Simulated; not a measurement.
# The valence band of MoTe2 as photoemission sees it, part 2 of 3

What would valence photoemission of MoTe2 look like, and what sets its shape?

DFT, PBEsol, plane-wave PAW, default files, scalar-relativistic (the session's first sound run).

So far. Step 2 (The base run): At this level the gap is 0.69 eV on the path.

## (4) With a Hubbard U

This step: DFT, PBEsol+U, plane-wave PAW, default files, scalar-relativistic.

Semilocal functionals spread d and f electrons too much; a Hubbard U localises them.

input.yaml reads:

```yaml
crystal:
  lattice:
    - [3.5182, 0.0, 0.0]
    - [-1.7591, 3.0468505756, 0.0]
    - [0.0, 0.0, 13.9736]
  atoms:
    - { symbol: Te, position: [0.6666666667, 0.3333333333, 0.379] }
    - { symbol: Te, position: [0.3333333333, 0.6666666667, 0.879] }
    - { symbol: Te, position: [0.6666666667, 0.3333333333, 0.121] }
    - { symbol: Te, position: [0.3333333333, 0.6666666667, 0.621] }
    - { symbol: Mo, position: [0.6666666667, 0.3333333333, 0.75] }
    - { symbol: Mo, position: [0.3333333333, 0.6666666667, 0.25] }
kpoints:
  mp_grid: { grid: [12, 12, 2] }
  band_path:
    path:
      - [[0.0, 0.0, 0.0], [0.5, 0.0, 0.0], [0.333333, 0.333333, 0.0], [0.0, 0.0, 0.0], [0.0, 0.0, 0.5], [0.5, 0.0, 0.5], [0.333333, 0.333333, 0.5], [0.0, 0.0, 0.5]]
      - [[0.5, 0.0, 0.5], [0.5, 0.0, 0.0]]
      - [[0.333333, 0.333333, 0.5], [0.333333, 0.333333, 0.0]]
    npoints: 10
scf:
  occupations: { method: fermi_dirac, width: 0.02 }
  n_extra_bands: 16
hamiltonian:
  xc: pbesol
  pseudopotentials: { kind: paw }
  hubbard: [{ species: Mo, l: d, u_eff: 4.4 }]
output:
  forces: true
  stress: true
  dos:
    projected: true
    de: 0.05
    e_range: [-30, 12]
    nscf_kmesh: { grid: [18, 18, 4] }
  fatbands: true
```

Run with:

```bash
dft run input.yaml --threads 4 --pin off --max-ram 8192MiB --backend cpu --events-out ev --progress --plain --runs-dir out
```

It took 29 s on 4 threads of Arm Neoverse V2, shared host; peak memory 1.2 GiB.

This step gave:

- free energy: -37391.8422 eV
- Fermi energy: 12.58 eV
- pressure: -1.640 GPa
- gap on the k-mesh: 0.7395 eV
- share of occupied states in no projected shell: 0.0107 of the occupied states in the window
- gap on the path: 0.668 eV
- least direct gap on the path: 0.9475 eV
- valence top on path: 0.0251 eV

Electronic bands along the path, in eV, zero at the valence-band maximum; v1 is the highest filled band, c1 the lowest empty one:

| point | v4 | v3 | v2 | v1 | c1 | c2 | c3 | c4 |
| --- | --- | --- | --- | --- | --- | --- | --- | --- |
| Γ | -0.91 | -0.91 | -0.21 | -0.06 | 3.00 | 3.00 | 3.13 | 3.13 |
| halfway | -1.19 | -1.12 | -0.96 | -0.73 | 1.19 | 1.79 | 1.93 | 2.02 |
| M | -1.01 | -1.00 | -0.51 | -0.22 | 1.28 | 1.34 | 1.39 | 1.76 |
| halfway | -1.84 | -1.53 | -0.52 | -0.26 | 1.14 | 1.25 | 1.79 | 1.88 |
| K | -1.73 | -1.73 | -0.32 | -0.07 | 0.88 | 0.88 | 1.23 | 2.28 |
| halfway | -1.00 | -0.86 | -0.72 | -0.68 | 0.82 | 1.61 | 1.62 | 1.67 |
| Γ | -0.91 | -0.91 | -0.21 | -0.06 | 3.00 | 3.00 | 3.13 | 3.13 |
| halfway | -0.92 | -0.92 | -0.17 | -0.07 | 3.01 | 3.01 | 3.08 | 3.08 |
| A | -0.93 | -0.93 | -0.10 | -0.10 | 3.03 | 3.03 | 3.03 | 3.03 |
| halfway | -1.15 | -1.15 | -0.91 | -0.91 | 1.48 | 1.48 | 2.06 | 2.06 |
| L | -0.99 | -0.99 | -0.37 | -0.37 | 1.30 | 1.30 | 1.60 | 1.60 |
| halfway | -1.79 | -1.79 | -0.39 | -0.39 | 1.21 | 1.21 | 1.83 | 1.83 |
| H | -1.90 | -1.90 | -0.22 | -0.22 | 0.89 | 0.89 | 1.71 | 1.71 |
| halfway | -1.00 | -1.00 | -0.72 | -0.72 | 1.15 | 1.15 | 1.74 | 1.74 |
| A | -0.93 | -0.93 | -0.10 | -0.10 | 3.03 | 3.03 | 3.03 | 3.03 |
| jump to L | -0.99 | -0.99 | -0.37 | -0.37 | 1.30 | 1.30 | 1.60 | 1.60 |
| halfway | -1.00 | -0.99 | -0.47 | -0.26 | 1.28 | 1.33 | 1.46 | 1.72 |
| M | -1.01 | -1.00 | -0.51 | -0.22 | 1.28 | 1.34 | 1.39 | 1.76 |
| jump to H | -1.90 | -1.90 | -0.22 | -0.22 | 0.89 | 0.89 | 1.71 | 1.71 |
| halfway | -1.80 | -1.80 | -0.30 | -0.12 | 0.88 | 0.88 | 1.37 | 2.09 |
| K | -1.73 | -1.73 | -0.32 | -0.07 | 0.88 | 0.88 | 1.23 | 2.28 |

Of the projections kept (Te s, Te p, Mo s, Mo d, not projected), the largest for each band there; the rest of the weight can lie on other orbitals:

```csv
point,v4,v3,v2,v1,c1,c2,c3,c4
Γ,Mo d 0.78,Mo d 0.78,Te p 0.97,Mo d 0.63,Te p 0.76,Te p 0.76,Te p 0.77,Te p 0.77
M,Te p 0.47,Mo d 0.62,Te p 0.88,Te p 0.83,Mo d 0.90,Mo d 0.85,Mo d 0.78,Mo d 0.76
K,Te p 0.60,Te p 0.60,Mo d 0.83,Mo d 0.82,Mo d 0.80,Mo d 0.80,Mo d 0.54,Mo d 0.54
Γ,Mo d 0.78,Mo d 0.78,Te p 0.97,Mo d 0.63,Te p 0.76,Te p 0.76,Te p 0.77,Te p 0.77
A,Mo d 0.77,Mo d 0.77,Te p 0.46,Te p 0.46,Te p 0.77,Te p 0.77,Te p 0.77,Te p 0.77
L,Mo d 0.53,Mo d 0.53,Te p 0.86,Te p 0.86,Mo d 0.88,Mo d 0.88,Mo d 0.77,Mo d 0.77
```

The DOS has structure finer than the step of the table below, so its rows give means over 1 eV, whole bins alone (the curve runs from -14.4 to 6.99 eV). Peaks (eV: height): total -1.8: 9.46, -1.4: 9.07, -1.1: 9.18, 1.6: 11.2; Te 5p -4.7: 6.09, -3.2: 4.21, -1.8: 5.12, 3.3: 3.98; Mo 4d -1.4: 4.39, -1.1: 4.73, -0.5: 4.12, 1.6: 7.64; Te 5s -10.5: 6.10; Mo 5s -12.6: 0.358, 1.6: 0.345, 5.1: 0.613, 6.7: 0.626.

* holds the states left over by the projection beside any projected weight of its own. Table of DOS by E, zero at the valence-band maximum; means over each step; values in states/eV/cell:

| E (eV) | total | Te 5p | Mo 4d | Te 5s | Mo 5s | Mo 5p* | Te 4d |
| --- | --- | --- | --- | --- | --- | --- | --- |
| -13 | 0.329 | 0.00867 | 0.00232 | 0.201 | 0.116 | 4.4e-4 | 7.6e-6 |
| -12 | 1.75 | 0.107 | 0.0415 | 1.30 | 0.287 | 0.0109 | 1.2e-4 |
| -11 | 4.80 | 0.223 | 0.393 | 3.99 | 0.165 | 0.0352 | 5.5e-4 |
| -10 | 1.12 | 0.0140 | 0.163 | 0.937 | 0.00164 | 0.00296 | 8.3e-5 |
| -9 | 0 | 0 | 0 | 0 | 0 | 0 | 0 |
| -8 | 0 | 0 | 0 | 0 | 0 | 0 | 0 |
| -7 | 0 | 0 | 0 | 0 | 0 | 0 | 0 |
| -6 | 0.275 | 0.201 | 0.0406 | 0.00674 | 0.0244 | 0.00215 | 7.4e-5 |
| -5 | 4.42 | 3.10 | 0.973 | 0.0972 | 0.201 | 0.0467 | 0.00193 |
| -4 | 3.57 | 2.33 | 0.928 | 0.156 | 0.101 | 0.0475 | 0.00169 |
| -3 | 5.36 | 3.16 | 1.76 | 0.227 | 0.114 | 0.0886 | 0.00303 |
| -2 | 6.19 | 3.13 | 2.76 | 0.153 | 0.0417 | 0.107 | 0.00344 |
| -1 | 6.34 | 2.89 | 3.17 | 0.0972 | 0.0418 | 0.140 | 0.00286 |
| 0 | 1.85 | 0.854 | 0.908 | 0.0305 | 0.0214 | 0.0380 | 3.9e-4 |
| 1 | 3.29 | 0.790 | 2.29 | 0.0593 | 0.0527 | 0.0962 | 0.00109 |
| 2 | 6.39 | 2.36 | 3.52 | 0.147 | 0.0954 | 0.271 | 0.00270 |
| 3 | 4.19 | 2.25 | 1.56 | 0.131 | 0.0187 | 0.231 | 0.00166 |
| 4 | 2.53 | 1.09 | 0.835 | 0.0919 | 0.251 | 0.269 | 8.8e-4 |
| 5 | 1.62 | 0.207 | 0.0947 | 0.0235 | 0.532 | 0.758 | 7.0e-4 |
| 6 | 2.23 | 0.184 | 0.0576 | 0.0593 | 0.384 | 1.54 | 3.8e-4 |

This run's widths, added to any smearing of the DOS itself: Gaussian 0.1 eV, Lorentzian 0.05 eV plus 0.05 an eV of depth. The intensity by binding energy, zero at the valence-band maximum; values in % of the maximum within 13 eV:

| binding energy (eV) | 21.2 eV | 100 eV | 150 eV | 1486.7 eV | 9251.7 eV |
| --- | --- | --- | --- | --- | --- |
| -1 | 0.942 | 0.434 | 1.05 | 1.02 | 0.589 |
| 0 | 10.7 | 4.00 | 10.3 | 11.2 | 6.30 |
| 1 | 76.6 | 19.5 | 77.3 | 72.3 | 29.2 |
| 2 | 59.6 | 18.7 | 60.2 | 58.9 | 27.7 |
| 3 | 51.2 | 22.2 | 51.0 | 55.3 | 32.9 |
| 4 | 32.3 | 15.6 | 31.5 | 36.3 | 23.6 |
| 5 | 39.7 | 19.0 | 36.6 | 44.6 | 29.4 |
| 6 | 3.88 | 2.60 | 4.22 | 4.81 | 3.61 |
| 7 | 1.07 | 1.62 | 2.03 | 1.86 | 1.86 |
| 8 | 0.654 | 2.34 | 2.46 | 1.94 | 2.45 |
| 9 | 0.684 | 5.17 | 5.04 | 3.64 | 5.23 |
| 10 | 2.60 | 27.7 | 26.5 | 18.5 | 27.7 |
| 11 | 6.01 | 90.1 | 83.9 | 58.7 | 90.1 |
| 12 | - | 39.1 | 35.3 | 24.7 | 38.7 |
| 13 | - | 10.7 | 9.62 | 6.68 | 10.5 |
| 14 | - | 2.88 | 2.66 | 1.88 | 2.86 |

Spectra as before, but with a recipe of its own (widths, and in some runs the light), which changes peak heights and what is resolved: Gaussian 0.1 eV, Lorentzian 0.05 eV plus 0.05 times the binding energy, linear light, analyser at 10°, Fermi edge at 300 K; some photon energies differ too.

The two runs compared:

```csv
quantity,this run,base run,difference
gap on the path (eV),0.668,0.6851,-0.0171
least direct gap on the path (eV),0.9475,1.038,-0.0905
gap on the k-mesh (eV),0.73952,0.73700,0.00253
```

One result that differs is the least direct gap on the path, 0.948 eV against 1.04 eV.

## (5) With RPBE

This step: DFT, RPBE, plane-wave PAW, default files, scalar-relativistic.

The run is repeated with RPBE on the same cell, to see how much the levels hang on the functional.

input.yaml: that of step 4 with these lines changed.

```diff
@@ -24,5 +24,4 @@
 hamiltonian:
-  xc: pbesol
+  xc: rpbe
   pseudopotentials: { kind: paw }
-  hubbard: [{ species: Mo, l: d, u_eff: 4.4 }]
 output:
```

Run time: 26 s. Hardware: 4 threads; peak memory 0.8 GiB.

This step gave:

```
free energy                                    : -37882.7014 eV
Fermi energy                                   : 12.94 eV
pressure                                       : 4.887 GPa
gap on the k-mesh                              : 0.7845 eV
share of occupied states in no projected shell : 0.0109 of the occupied states in the window
gap on the path                                : 0.7347 eV
least direct gap on the path                   : 1.044 eV
valence top on path                            : 0 eV
```

Electronic bands along the path, in eV, zero at the valence-band maximum; v1 is the highest filled band, c1 the lowest empty one:

```csv
point,v4,v3,v2,v1,c1,c2,c3,c4
Γ,-1.01,-1.01,-0.33,0.00,2.91,2.91,3.04,3.04
halfway,-1.14,-1.08,-0.90,-0.84,1.21,1.79,1.88,1.96
M,-1.01,-0.95,-0.60,-0.31,1.27,1.33,1.48,1.80
halfway,-1.94,-1.64,-0.50,-0.26,1.20,1.33,1.77,1.82
K,-1.84,-1.84,-0.29,-0.06,0.99,0.99,1.19,2.18
halfway,-1.10,-0.83,-0.82,-0.67,0.85,1.58,1.61,1.61
Γ,-1.01,-1.01,-0.33,0.00,2.91,2.91,3.04,3.04
halfway,-1.02,-1.02,-0.21,-0.02,2.92,2.92,3.00,3.00
A,-1.03,-1.03,-0.08,-0.08,2.95,2.95,2.95,2.95
halfway,-1.18,-1.18,-0.88,-0.88,1.48,1.48,2.01,2.01
L,-0.96,-0.96,-0.46,-0.46,1.30,1.30,1.66,1.66
halfway,-1.89,-1.89,-0.37,-0.37,1.28,1.28,1.82,1.82
H,-2.00,-2.00,-0.20,-0.20,0.99,0.99,1.65,1.65
halfway,-1.07,-1.07,-0.72,-0.72,1.14,1.14,1.73,1.73
A,-1.03,-1.03,-0.08,-0.08,2.95,2.95,2.95,2.95
jump to L,-0.96,-0.96,-0.46,-0.46,1.30,1.30,1.66,1.66
halfway,-0.99,-0.95,-0.56,-0.36,1.28,1.32,1.53,1.76
M,-1.01,-0.95,-0.60,-0.31,1.27,1.33,1.48,1.80
jump to H,-2.00,-2.00,-0.20,-0.20,0.99,0.99,1.65,1.65
halfway,-1.91,-1.91,-0.27,-0.11,0.99,0.99,1.32,2.00
K,-1.84,-1.84,-0.29,-0.06,0.99,0.99,1.19,2.18
```

Of the projections kept (Te s, Te p, Mo s, Mo d, not projected), the largest for each band there; the rest of the weight can lie on other orbitals:

```
point         v4         v3         v2         v1         c1         c2         c3         c4
    Γ  Mo d 0.78  Mo d 0.78  Te p 0.97  Mo d 0.65  Te p 0.77  Te p 0.77  Te p 0.78  Te p 0.78
    M  Mo d 0.47  Mo d 0.64  Te p 0.89  Te p 0.84  Mo d 0.91  Mo d 0.86  Mo d 0.79  Mo d 0.77
    K  Te p 0.60  Te p 0.60  Mo d 0.84  Mo d 0.83  Mo d 0.81  Mo d 0.81  Mo d 0.54  Mo d 0.53
    Γ  Mo d 0.78  Mo d 0.78  Te p 0.97  Mo d 0.65  Te p 0.77  Te p 0.77  Te p 0.78  Te p 0.78
    A  Mo d 0.77  Mo d 0.77  Mo d 0.51  Mo d 0.51  Te p 0.77  Te p 0.77  Te p 0.77  Te p 0.77
    L  Mo d 0.56  Mo d 0.56  Te p 0.86  Te p 0.86  Mo d 0.89  Mo d 0.89  Mo d 0.78  Mo d 0.78
```

Side by side:

| quantity | this run | base run | difference |
| --- | --- | --- | --- |
| gap on the path (eV) | 0.7347 | 0.6851 | 0.0496 |
| least direct gap on the path (eV) | 1.0436 | 1.038 | 0.00560 |
| gap on the k-mesh (eV) | 0.78446 | 0.73700 | 0.0475 |

The two runs differ clearly in the gap on the path: 0.735 eV against 0.685 eV.

At this level the gap is 0.73 eV on the path.

## (6) With r²SCAN

This step: DFT, r2SCAN, plane-wave PAW, default files, scalar-relativistic.

The run is repeated with r²SCAN on the same cell, to see how much the levels hang on the functional.

input.yaml: that of step 5 with these lines changed.

```diff
@@ -24,3 +24,3 @@
 hamiltonian:
-  xc: rpbe
+  xc: r2scan
   pseudopotentials: { kind: paw }
```

Wall time 45 s (4 threads); peak memory 1.1 GiB; 3 min of CPU time.

This step gave:

| Item | Value |
| --- | --- |
| free energy | -37916.2261 eV |
| Fermi energy | 12.80 eV |
| pressure | 2.237 GPa |
| gap on the k-mesh | 0.8711 eV |
| share of occupied states in no projected shell | 0.0108 of the occupied states in the window |
| gap on the path | 0.8207 eV |
| least direct gap on the path | 1.126 eV |

The electronic bands at the labelled points (eV, zero at the valence-band maximum; v1 is the highest filled band, c1 the lowest empty one):

```
    point     v4     v3     v2     v1    c1    c2    c3    c4
        Γ  -1.10  -1.07  -0.42   0.00  3.02  3.02  3.15  3.15
  halfway  -1.24  -1.12  -0.94  -0.93  1.32  1.89  1.96  2.13
        M  -1.05  -1.00  -0.71  -0.41  1.35  1.42  1.58  1.91
  halfway  -2.09  -1.79  -0.52  -0.29  1.28  1.42  1.87  1.93
        K  -1.99  -1.99  -0.29  -0.07  1.06  1.06  1.28  2.30
  halfway  -1.22  -0.93  -0.87  -0.73  0.94  1.67  1.71  1.75
        Γ  -1.10  -1.07  -0.42   0.00  3.02  3.02  3.15  3.15
  halfway  -1.11  -1.11  -0.27  -0.02  3.03  3.03  3.11  3.11
        A  -1.12  -1.12  -0.10  -0.10  3.06  3.06  3.06  3.06
  halfway  -1.28  -1.28  -0.92  -0.92  1.59  1.59  2.09  2.09
        L  -1.01  -1.01  -0.56  -0.56  1.38  1.38  1.76  1.76
  halfway  -2.03  -2.03  -0.40  -0.40  1.36  1.36  1.93  1.93
        H  -2.15  -2.15  -0.20  -0.20  1.07  1.07  1.75  1.75
  halfway  -1.18  -1.18  -0.77  -0.77  1.23  1.23  1.83  1.83
        A  -1.12  -1.12  -0.10  -0.10  3.06  3.06  3.06  3.06
jump to L  -1.01  -1.01  -0.56  -0.56  1.38  1.38  1.76  1.76
  halfway  -1.03  -1.00  -0.67  -0.46  1.36  1.40  1.64  1.87
        M  -1.05  -1.00  -0.71  -0.41  1.35  1.42  1.58  1.91
jump to H  -2.15  -2.15  -0.20  -0.20  1.07  1.07  1.75  1.75
  halfway  -2.06  -2.06  -0.27  -0.11  1.06  1.06  1.42  2.12
        K  -1.99  -1.99  -0.29  -0.07  1.06  1.06  1.28  2.30
```

Of the projections kept (Te s, Te p, Mo s, Mo d, not projected), the largest for each band there; the rest of the weight can lie on other orbitals:

```
point         v4         v3         v2         v1         c1         c2         c3         c4
    Γ  Mo d 0.77  Mo d 0.79  Te p 0.97  Mo d 0.66  Te p 0.76  Te p 0.76  Te p 0.77  Te p 0.77
    M  Mo d 0.49  Mo d 0.65  Te p 0.89  Te p 0.84  Mo d 0.91  Mo d 0.87  Mo d 0.79  Mo d 0.77
    K  Te p 0.60  Te p 0.60  Mo d 0.85  Mo d 0.84  Mo d 0.81  Mo d 0.81  Mo d 0.54  Mo d 0.53
    Γ  Mo d 0.77  Mo d 0.79  Te p 0.97  Mo d 0.66  Te p 0.76  Te p 0.76  Te p 0.77  Te p 0.77
    A  Mo d 0.76  Mo d 0.76  Mo d 0.53  Mo d 0.53  Te p 0.76  Te p 0.76  Te p 0.76  Te p 0.76
    L  Mo d 0.58  Mo d 0.58  Te p 0.86  Te p 0.86  Mo d 0.89  Mo d 0.89  Mo d 0.78  Mo d 0.78
```

Side by side:

```
                         quantity  this run  base run  difference
             gap on the path (eV)    0.8207    0.6851       0.136
least direct gap on the path (eV)    1.1261     1.038      0.0881
           gap on the k-mesh (eV)   0.87105   0.73700       0.134
```

One result that differs is the gap on the path, 0.821 eV against 0.685 eV.

At this level the gap is 0.82 eV on the path.

## (7) A coarser DOS mesh

This step: DFT, PBEsol, plane-wave PAW, default files, scalar-relativistic.

A coarser mesh is cheaper; this run shows what it does to the DOS. The DOS is also smeared by Gaussians here, in place of tetrahedra.

input.yaml, the sections that differ from step 6:

```yaml
kpoints:
  mp_grid: { grid: [12, 12, 2] }
hamiltonian:
  xc: pbesol
  pseudopotentials: { kind: paw }
output:
  forces: true
  stress: true
  dos:
    projected: true
    de: 0.05
    e_range: [-30, 12]
    nscf_kmesh: { grid: [6, 6, 1] }
    method: { smearing: { sigma: 0.1, scheme: gaussian } }
# crystal, scf: as in step 6
```

It took 5.8 s on 4 threads; peak memory 0.65 GiB.

Numbers from this step:

```
free energy                                    : -37402.7092 eV
Fermi energy                                   : 12.68 eV
pressure                                       : -1.104 GPa
gap on the k-mesh                              : 0.7370 eV
share of occupied states in no projected shell : 0.011 of the occupied states in the window
```

The DOS has structure finer than the step of the table below, so its rows give means over 1 eV, whole bins alone (the curve runs from -14.8 to 6.92 eV). Peaks (eV: height): total -4.6: 9.04, -3.2: 10.7, -1.5: 9.61, 1.5: 12.4; Te 5p -4.6: 6.31, -3.2: 6.26, -1.8: 4.37, -1.5: 4.36; Mo 4d -1.5: 4.99, -1.0: 4.32, 1.0: 4.01, 1.5: 8.67; Te 5s -12.7: 1.22, -11.7: 2.78, -11.4: 3.55, -10.8: 5.98; Mo 5s -12.7: 0.641, 4.3: 1.66, 5.2: 1.25, 6.3: 1.52.

* holds the states left over by the projection beside any projected weight of its own. Table of DOS by E, zero at the valence-band maximum; means over each step; values in states/eV/cell:

```
E (eV)  total    Te 5p    Mo 4d   Te 5s    Mo 5s   Mo 5p*    Te 4d
   -14      0        0        0       0        0        0        0
   -13  0.457   0.0137  0.00349   0.284    0.155   7.5e-4   1.4e-5
   -12   1.97    0.125   0.0490    1.49    0.300   0.0128   1.7e-4
   -11   4.83    0.208    0.431    4.03    0.127   0.0337   5.5e-4
   -10  0.743  0.00780    0.110   0.623   2.3e-5  0.00193   4.9e-5
    -9      0        0        0       0        0        0        0
    -8      0        0        0       0        0        0        0
    -7      0        0        0       0        0        0        0
    -6  0.514    0.384   0.0682  0.0112   0.0463  0.00442   1.2e-4
    -5   4.28     3.05    0.921  0.0892    0.175   0.0450  0.00179
    -4   3.77     2.44    0.977   0.178    0.113   0.0538  0.00186
    -3   5.44     3.18     1.82   0.233    0.114   0.0853  0.00305
    -2   6.12     3.25     2.55   0.156   0.0304    0.117  0.00323
    -1   6.10     2.60     3.23  0.0799   0.0453    0.142  0.00291
     0   1.78    0.837    0.862  0.0324   0.0176   0.0334   3.8e-4
     1   3.05    0.685     2.17  0.0478   0.0457   0.0971  0.00107
     2   6.98     2.51     3.88   0.182    0.110    0.287  0.00285
     3   3.99     2.18     1.51   0.113  0.00714    0.178  0.00163
     4   3.06     1.16    0.821  0.0884    0.477    0.520  0.00111
     5   1.42    0.149   0.0595  0.0194    0.392    0.798   4.8e-4
     6   3.26    0.177   0.0611   0.114    0.460     2.45   4.3e-4
```

(Continued in part 3 of 3.)

[Logs are printed without paths, hosts, clocks, repeated set-up lines and the standing remarks that a program may print on its own settings, such as how far it seeks lower states.]

[Hosts, paths, dates, database ids (printed as entryN), source tags and the programs' standing remarks are cut or masked in the printed files.]

[Maps of the electrostatic potential energy from the program leave out the sawtooth potential of an applied field or a dipole correction, so their vacuum need not be flat; work functions include it.]

[Peak lists hold at most the 14 tallest peaks of each spectrum; further lines can be left out.]
